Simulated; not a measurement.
**Angle-resolved view of the (210) face of CsCl-type CaCd (slab Ca6Cd5)**

Aim: the bands that angle-resolved photoemission would see on the (210) face of CsCl-type CaCd (slab Ca6Cd5), and the vacuum level.

Method: DFT, PBEsol, plane-wave PAW, default files, scalar-relativistic, in the first sound run; inputs show where later runs differ.

This is a report of a sequence of runs, with most program output left out.

## 1. The starting structure

Symmetry: Pm-3m, No. 221, cubic system. Conventional cell: a = 3.809 Å, b = 3.809 Å, c = 3.809 Å, α = 90.00°, β = 90.00°, γ = 90.00°. Cd has 8 Ca at 3.30 Å nearest. Ca has 8 Cd at 3.30 Å nearest. Farther neighbours are not listed.

Structure file:

```cif
data_structure
_symmetry_space_group_name_H-M 'Pm-3m'
_symmetry_Int_Tables_number 221
_cell_length_a 3.8093
_cell_length_b 3.8093
_cell_length_c 3.8093
_cell_angle_alpha 90.000
_cell_angle_beta 90.000
_cell_angle_gamma 90.000
_cell_volume 55.27
loop_
_atom_site_label
_atom_site_type_symbol
_atom_site_symmetry_multiplicity
_atom_site_Wyckoff_symbol
_atom_site_fract_x
_atom_site_fract_y
_atom_site_fract_z
_atom_site_occupancy
Cd1 Cd 1 b 0.50000 0.50000 0.50000 1
Ca1 Ca 1 a 0.00000 0.00000 0.00000 1
```

## 2. The crystal that the slab is cut from

The crystal itself, as given and without relaxation, is the reference for what the surface changes.

The input, input.yaml:

```yaml
crystal:
  lattice:
    - [3.80926031, 0.0, 0.0]
    - [0.0, 3.80926031, 0.0]
    - [0.0, 0.0, 3.80926031]
  atoms:
    - { symbol: Cd, position: [0.5, 0.5, 0.5] }
    - { symbol: Ca, position: [0.0, 0.0, 0.0] }
kpoints:
  mp_grid: { grid: [6, 6, 6] }
scf:
  occupations: { method: fermi_dirac, width: 0.05 }
  n_extra_bands: 4
hamiltonian:
  xc: pbesol
  pseudopotentials: { kind: paw }
output:
  forces: true
  stress: true
```

Command:

```console
$ dft run input.yaml --threads 4 --pin off --max-ram 14336MiB --backend cpu --events-out ev --progress --plain --runs-dir out
```

Wall time 0.57 s (4 threads of Arm Neoverse V1, shared host); peak memory 0.31 GiB.

Numbers from this step:

```
free energy             : -9978.4829 eV
energy at zero smearing : -9978.4709 eV
smearing term TS        : 0.02407 eV
Fermi energy            : 9.323 eV
symmetry operations     : 48
pressure                : -0.6599 GPa
```

The run ends at a pressure of -0.66 GPa.

## 3. Relaxing the atoms

System of this step: Ca6Cd5. The cell holds 11 atoms: 6 Ca and 5 Cd. Its edges and angles: a = 3.809 Å, b = 8.518 Å, c = 21.518 Å, α = 90.0°, β = 90.0°, γ = 90.0°. It derives from CaCd. How the cell was made: not stoichiometric; both faces alike. Regions: L1, 1 atom (1 Ca); L2, 1 atom (1 Cd); L3, 1 atom (1 Ca); mid, 5 atoms (3 Cd and 2 Ca); rest, 3 atoms (2 Ca and 1 Cd). Vacuum lies along c.

The cut or typed positions aren't at rest, and spectra shift with geometry, so the relaxation comes first. 5 atoms are held to stand for the bulk.

The input, input.yaml:

```yaml
crystal:
  lattice:
    - [3.80926031, 0.0, 0.0]
    - [0.0, 8.5177649972, 0.0]
    - [0.0, 0.0, 21.5177649972]
  atoms:
    - { symbol: Ca, position: [1.0, 0.308760851, 0.697924018] }
    - { symbol: Cd, position: [0.5, 0.008760851, 0.658339214] }
    - { symbol: Ca, position: [1.0, 0.708760851, 0.618754411] }
    - { symbol: Cd, position: [0.5, 0.408760851, 0.579169607] }
    - { symbol: Ca, position: [1.0, 0.108760851, 0.539584804] }
    - { symbol: Cd, position: [0.5, 0.808760851, 0.5] }
    - { symbol: Ca, position: [1.0, 0.508760851, 0.460415196] }
    - { symbol: Cd, position: [0.5, 0.208760851, 0.420830393] }
    - { symbol: Ca, position: [1.0, 0.908760851, 0.381245589] }
    - { symbol: Cd, position: [0.5, 0.608760851, 0.341660786] }
    - { symbol: Ca, position: [1.0, 0.308760851, 0.302075982] }
kpoints:
  mp_grid: { grid: [8, 4, 1] }
scf:
  occupations: { method: fermi_dirac, width: 0.05 }
  n_extra_bands: 10
hamiltonian:
  xc: pbesol
  pseudopotentials: { kind: paw }
output:
  forces: true
  write_potential: true
  volumetric_format: []
relax:
  f_tol: 0.03
  max_steps: 45
  constraints: [{ sites: [3, 4, 5, 6, 7] }]
```

It took 61 s on 4 threads; peak memory 1.8 GiB; 4 min of CPU time.

Step by step:

```
step  energy less that of the first step (eV)  largest force component (eV/Å)
   1                                   0.0000                          0.2900
   2                                  -0.0857                          0.1086
   3                                  -0.1019                          0.0523
   4                                  -0.1038                          0.0036
```

The run keeps the 4 symmetry operations that it works with, so distortions that break them were not tested.

The atoms that moved most (Å):

```
atom     dx      dy      dz  length
Ca11  0.000   0.082   0.178   0.196
 Ca1  0.000  -0.082  -0.178   0.196
Cd10  0.000  -0.009   0.191   0.191
 Cd2  0.000   0.009  -0.191   0.191
 Ca9  0.000   0.009   0.024   0.026
 Ca3  0.000  -0.009  -0.024   0.026
```

Numbers from this step:

```
free energy               : -51683.6299 eV
energy at zero smearing   : -51683.5943 eV
smearing term TS          : 0.07109 eV
Fermi energy              : 2.525 eV
symmetry operations       : 4
work function, upper face : 2.874 eV
work function, lower face : 2.874 eV
```

The relaxation ends 9.4 meV an atom lower, with a largest force component of 0.0036 eV/Å on the free atoms.

## 4. Bands by layer

This is the main run. States are solved along the surface zone's path and weighed by where they lie along the normal, since photoemission sees the top layers.

The input, input.yaml:

```yaml
crystal:
  lattice:
    - [3.80926031, 0.0, 0.0]
    - [0.0, 8.5177649972, 0.0]
    - [0.0, 0.0, 21.5177649972]
  atoms:
    - { symbol: Ca, position: [1.0, 0.2990869804, 0.6896718628] }
    - { symbol: Cd, position: [0.5, 0.0097838688, 0.6494781951] }
    - { symbol: Ca, position: [1.0, 0.7077336244, 0.6176199323] }
    - { symbol: Cd, position: [0.5, 0.408760851, 0.579169607] }
    - { symbol: Ca, position: [1.0, 0.108760851, 0.539584804] }
    - { symbol: Cd, position: [0.5, 0.808760851, 0.5] }
    - { symbol: Ca, position: [1.0, 0.508760851, 0.460415196] }
    - { symbol: Cd, position: [0.5, 0.208760851, 0.420830393] }
    - { symbol: Ca, position: [1.0, 0.9097880776, 0.3823800677] }
    - { symbol: Cd, position: [0.5, 0.6077378332, 0.3505218049] }
    - { symbol: Ca, position: [1.0, 0.3184347216, 0.3103281372] }
kpoints:
  mp_grid: { grid: [10, 6, 1] }
scf:
  occupations: { method: fermi_dirac, width: 0.05 }
  n_extra_bands: 20
hamiltonian:
  xc: pbesol
  pseudopotentials: { kind: paw }
output:
  forces: true
  write_potential: true
  volumetric_format: []
  dos:
    projected: true
    de: 0.05
    e_range: [-30, 12]
    method: { smearing: { sigma: 0.15, scheme: gaussian } }
  eigenstates:
    kpoints:
      - [0.5, 0.0, 0.0]
      - [0.45833333, 0.0, 0.0]
      - [0.41666667, 0.0, 0.0]
      - [0.375, 0.0, 0.0]
      - [0.33333333, 0.0, 0.0]
      - [0.29166667, 0.0, 0.0]
      # [... 28 more points ...]
      - [0.5, 0.16666667, 0.0]
      - [0.5, 0.08333333, 0.0]
    e_range: [-8.0, 4.0]
    unfold:
      supercell_matrix: [[1, 0, 0], [0, 1, 0], [0, 0, 1]]
      layers:
        axis: 3
        edges: [0.124435, 0.430727, 0.430827, 0.569172, 0.569272, 0.875564]
```

The job ended after 75 s (4 threads; peak memory 2.6 GiB; 4.9 min of CPU time).

This step gave:

* free energy: -51683.6591 eV
* energy at zero smearing: -51683.6307 eV
* smearing term TS: 0.05682 eV
* Fermi energy: 2.515 eV
* zero of energy: Fermi level
* share of occupied states in no projected shell: 0.0582 of the occupied states in the window
* DOS at the Fermi level: 7.038 states/eV/cell
* work function, upper face: 2.877 eV
* work function, lower face: 2.877 eV

A(k,E), total over k along the path and E. Zero: Fermi level.

Values in eV⁻¹, 12 rows by 16 columns, each cell a mean:
```
7.5 8.4 9.3 9.8 9.0 8.3 8.3 7.6 7.9 8.3 8.1 7.8 8.3 8.7 8.2 7.4
5.5 4.7 5.2 7.3 8.1 8.1 7.5 6.9 7.0 7.6 5.5 5.0 5.5 5.6 5.5 5.6
4.3 4.8 5.2 4.1 3.4 3.4 3.9 3.9 3.4 3.7 6.2 4.9 3.2 3.1 3.4 4.2
5.4 5.4 4.2 2.4 1.7 1.5 1.8 3.5 4.1 3.9 4.5 6.2 5.4 4.5 5.2 5.3
1.5 2.1 2.4 2.4 2.4 2.4 2.4 1.9 1.6 1.3 1.2 1.7 3.4 3.7 2.7 1.7
2.9 0.9 0.3 1.1 1.8 2.1 1.9 1.2 1.2 1.2 0.8 1.1 1.3 1.8 2.3 3.0
2.5 3.0 2.3 0.6 0.3 0.3 0.6 1.1 1.2 1.2 1.0 1.0 2.2 2.7 3.0 2.6
1.4 1.5 1.6 2.8 3.1 3.0 1.9 0.8 0.5 1.2 2.0 2.5 2.3 1.6 1.3 1.2
0.1 0.8 1.2 1.2 1.1 1.1 2.0 2.0 2.0 1.9 2.3 1.3 0.1 0.1 0.1 0.1
0.0 0.1 0.5 1.1 1.0 0.9 1.1 1.8 2.1 1.5 0.2 0.1 0.0 0.0 0.0 0.0
0.0 0.0 0.0 0.1 0.3 0.6 0.3 0.1 0.1 0.1 0.0 0.0 0.0 0.0 0.0 0.0
0.0 0.0 0.0 0.0 0.0 0.0 0.0 0.0 0.0 0.0 0.0 0.0 0.0 0.0 0.0 0.0
```
Columns: k along the path (Å⁻¹) from 0 to 2.39 (not evenly spaced); rows upwards: E (eV) from -7.7 to 2.55.

A(k,E), top over k along the path and E. Zero: Fermi level.

Ten even steps from '_' (0.01 eV⁻¹) to '@' (3.99 eV⁻¹), each cell a mean:
```
####%%%%@@@@@@%%%%%%%%%%##%%%%%%################@@@@%%##%%%%%%%%@@@@%%####
##******####%%%%%%##********##**********######**++++++**##########****####
######++==--==##@@@@@@@@@@%%######**********++++++++****++======++++**####
::::..::--++##**++++======++**++==++++++****####++------====++++====--::::
====++++****====----------::::--==--::::::----==**##++--::::..::----======
------++==--::..............::::::::============++**++++======------------
++**++----==----::::............--==--------------==**++++==----==++++++++
....::----::::::::::::::::::::--::......::::::....__::----------::........
..::....__..::::..::::..::::::__..........______....____::::::----::::::..
____..________..::::............____________....______....::::::......____
==--..______________........................______....__________....::--==
....----::__________________________________......______....::::::::::::..
::::....::----..______________..............________..::::::::::::::::::::
........____..::------------::________________..::--::..::::..............
____..__......________..................::::--::..__::::__________________
________..__........________......::::::....____::::______________________
__________..______..................____..::::::__________________________
______________....______________..........________________________________
______________________........____________________________________________
__________________________________________________________________________
__________________________________________________________________________
__________________________________________________________________________
```
Columns: k along the path (Å⁻¹) from 0 to 2.39 (not evenly spaced); rows upwards: E (eV) from -7.7 to 2.55.

A(k,E), middle over k along the path and E. Zero: Fermi level.

Ten even steps from '0' (0.01 eV⁻¹) to '9' (3.41 eV⁻¹), each cell a mean:
```
5567889998766677777788767876555556555
5544433456667665444455554334555555445
4332212455666545565556422223333333444
1001135454322332223333562112233322111
2222353422222223211111135321100111222
3336533100000111212222224733333322333
6784342211111111233333344585555555556
3112421121111111122233211026222112333
0102012111111110111110001100532342110
0020000111111112000000110001134322100
5510000000111111111111000110000022355
3343200000000000000000111000111112333
1112353100000001212211000011123332111
2200013455433320000000001111432222222
0021000001233311100011111144000000000
0001200000000012111111014400000000000
0000022000000000221123440000000000000
0000000221000001223321000000000000000
0000000001222221000000000000000000000
0000000000000000000000000000000000000
0000000000000000000000000000000000000
0000000000000000000000000000000000000
```
Columns: k along the path (Å⁻¹) from 0 to 2.39 (not evenly spaced); rows upwards: E (eV) from -7.7 to 2.55.

Peaks of A(k,E) at the labelled points: for each region the eleven nearest the zero at most, each over 6 % of that point's highest, and the highest may be left out; weight and spread sum the levels within three half widths or 0.3 eV, so near peaks share levels. Peaks of the spectral function, the first 40 of 132 rows:

```
point  weight on  E (eV)  A (1/eV)  weight near the peak  rms spread of levels (eV)
    X      total    -1.5     4.295                     1                          0
    X      total   -0.68     8.878                     4                      0.117
    X      total   -0.46     8.957                     5                      0.179
    X      total   -0.22     5.397                     3                      0.118
    X      total    0.18     5.461                     3                      0.112
    X      total     0.4     7.846                     3                      0.112
    X      total    0.76     4.911                     1                          0
    X      total    1.42      10.7                     5                      0.144
    X      total     1.7     11.97                     5                      0.136
    X      total    2.12     8.731                     4                      0.132
    X      total     2.4     7.394                     5                      0.178
    X        top   -2.42     3.721                 0.955                      0.017
    X        top    -1.5     1.827                 0.433                          0
    X        top   -0.68     2.477                 1.267                      0.111
    X        top   -0.46      3.26                 1.616                      0.171
    X        top   -0.22     1.894                 1.099                      0.118
    X        top    0.18     1.855                 1.163                      0.106
    X        top     0.4     3.272                 1.163                      0.106
    X        top    0.76     2.205                 0.462                          0
    X        top    1.42     4.415                 1.971                       0.14
    X        top     1.7     4.732                 2.067                      0.138
    X        top    2.12     3.214                 1.359                      0.124
    X     middle    -1.5      0.64                 0.133                          0
    X     middle    -0.7     3.984                 1.464                      0.116
    X     middle   -0.46     2.431                 1.765                      0.184
    X     middle   -0.22     1.607                 0.802                      0.118
    X     middle    0.18     1.749                 0.673                      0.122
    X     middle    0.42     1.321                 0.673                      0.122
    X     middle    0.76     0.498                 0.075                          0
    X     middle    1.36     1.871                 0.572                      0.052
    X     middle     1.7     2.491                 0.858                      0.125
    X     middle    2.12     2.287                 1.277                      0.142
    X     middle     2.2     2.168                 1.277                      0.142
    Γ      total   -1.84     4.342                     1                          0
    Γ      total   -1.38     4.442                     1                          0
    Γ      total   -1.04      4.43                     1                          0
    Γ      total   -0.56      4.28                     1                          0
    Γ      total    0.18     4.486                     1                          0
    Γ      total    0.64     8.308                     2                      0.017
    Γ      total    1.08     6.554                     4                      0.107
```

The DOS has structure finer than the step of the table below, so its rows give means over 1 eV, whole bins alone (the curve runs from -25.1 to 2.27 eV). Peaks (eV: height): total -23.0: 37.4, -22.6: 40.2, -22.2: 42.0, -8.5: 126; Cd 4d -8.5: 125; Cd 5s -3.6: 3.45, -0.4: 0.856; Ca 4s -5.0: 1.14, -2.2: 1.74, -1.7: 2.37, -0.9: 3.16.

* holds the states left over by the projection beside any projected weight of its own, shared among the starred shells. DOS against E, zero at the Fermi level; means over each step; 7 of 8 lines; values in states/eV/cell:

```
E (eV)    total    Cd 4d   Cd 5s   Ca 4s   Ca 3d*   Cd 5p*    Ca 4p
   -24  0.00737        0  1.1e-5  6.2e-6        0        0        0
   -23     21.4  0.00691  0.0337  0.0198        0   1.0e-4        0
   -22     14.6  0.00770  0.0296  0.0167        0   1.0e-4        0
   -21        0        0       0       0        0        0        0
   -20        0        0       0       0        0        0        0
   -19        0        0       0       0        0        0        0
   -18        0        0       0       0        0        0        0
   -17        0        0       0       0        0        0        0
   -16        0        0       0       0        0        0        0
   -15        0        0       0       0        0        0        0
   -14        0        0       0       0        0        0        0
   -13        0        0       0       0        0        0        0
   -12        0        0       0       0        0        0        0
   -11        0        0       0       0        0        0        0
   -10        0        0       0       0        0        0        0
    -9     26.7     26.5  0.0244  0.0592   0.0202   0.0169  0.00959
    -8     23.3     23.3  0.0300  0.0231   0.0149   0.0125  0.00638
    -7        0        0       0       0        0        0        0
    -6    0.666  0.00127   0.333   0.323  0.00192  0.00204  0.00403
    -5     2.10   0.0118    1.22   0.819   0.0139   0.0139   0.0220
    -4     3.70   0.0303    2.76   0.746   0.0645   0.0567   0.0389
    -3     2.93   0.0184    2.42   0.233    0.135    0.114   0.0138
    -2     2.57   0.0107   0.626    1.52    0.220    0.189  0.00507
    -1     5.59   0.0270   0.544    2.77     1.21     1.02  0.00912
     0     8.57   0.0179   0.522    1.42     3.60     3.01  0.00376
     1     10.7   0.0185   0.242   0.943     5.16     4.30  0.00214
```

Sums over each group's atoms; a table of it gives point samples, which can step over narrow peaks. DOS of the group against E, zero at the Fermi level; 7 of 18 lines; values in states/eV:

```
E (eV)  middle: Cd 4d  layer 2: Cd 4d  other layers: Cd 4d  middle: Cd 5s  other layers: Ca 4s  middle: Ca 4s  layer 2: Cd 5s
   -24              0               0                    0              0                    0              0               0
   -23        0.00468         0.00199              0.00199         0.0214              0.00913        0.00735         0.00957
   -22        0.00478         0.00141              0.00141         0.0162              0.00402        0.00769         0.00377
   -21              0               0                    0              0                    0              0               0
   -20              0               0                    0              0                    0              0               0
   -19              0               0                    0              0                    0              0               0
   -18              0               0                    0              0                    0              0               0
   -17              0               0                    0              0                    0              0               0
   -16              0               0                    0              0                    0              0               0
   -15              0               0                    0              0                    0              0               0
   -14              0               0                    0              0                    0              0               0
   -13              0               0                    0              0                    0              0               0
   -12              0               0                    0              0                    0              0               0
   -11              0               0                    0              0                    0              0               0
   -10              0               0                    0              0                    0              0               0
    -9          0.587            1.41                 1.41        0.00154              0.00314        0.00500          4.7e-4
    -8           2.02           0.107                0.107        0.00169               6.8e-5         8.9e-5          5.5e-4
    -7              0               0                    0              0                    0              0               0
    -6         6.6e-4          1.7e-4               1.7e-4          0.250               0.0669          0.208          0.0438
    -5        0.00843         0.00236              0.00236          0.738                0.248          0.465           0.313
    -4         0.0206         0.00532              0.00532           1.64                0.288          0.199           0.564
    -3         0.0122         0.00295              0.00295           1.44               0.0711         0.0442           0.515
    -2        0.00519         0.00204              0.00204          0.369                0.492          0.473           0.117
    -1         0.0193         0.00408              0.00408          0.387                 1.08          0.695          0.0760
     0         0.0101         0.00247              0.00247          0.207                0.349          0.345           0.108
     1         0.0105         0.00347              0.00347          0.107                0.378          0.157          0.0457
     2        0.00837         0.00249              0.00249         0.0973                0.199          0.169          0.0208
```

(Continued in part 2 of 3.)

[Logs are printed without paths, hosts, clocks, repeated set-up lines and the standing remarks that a program may print on its own settings, such as how far it seeks lower states.]

[Hosts, paths, dates, database ids (printed as entryN), source tags and the programs' standing remarks are cut or masked in the printed files.]

[Maps of the electrostatic potential energy from the program leave out the sawtooth potential of an applied field or a dipole correction, so their vacuum need not be flat; work functions include it.]
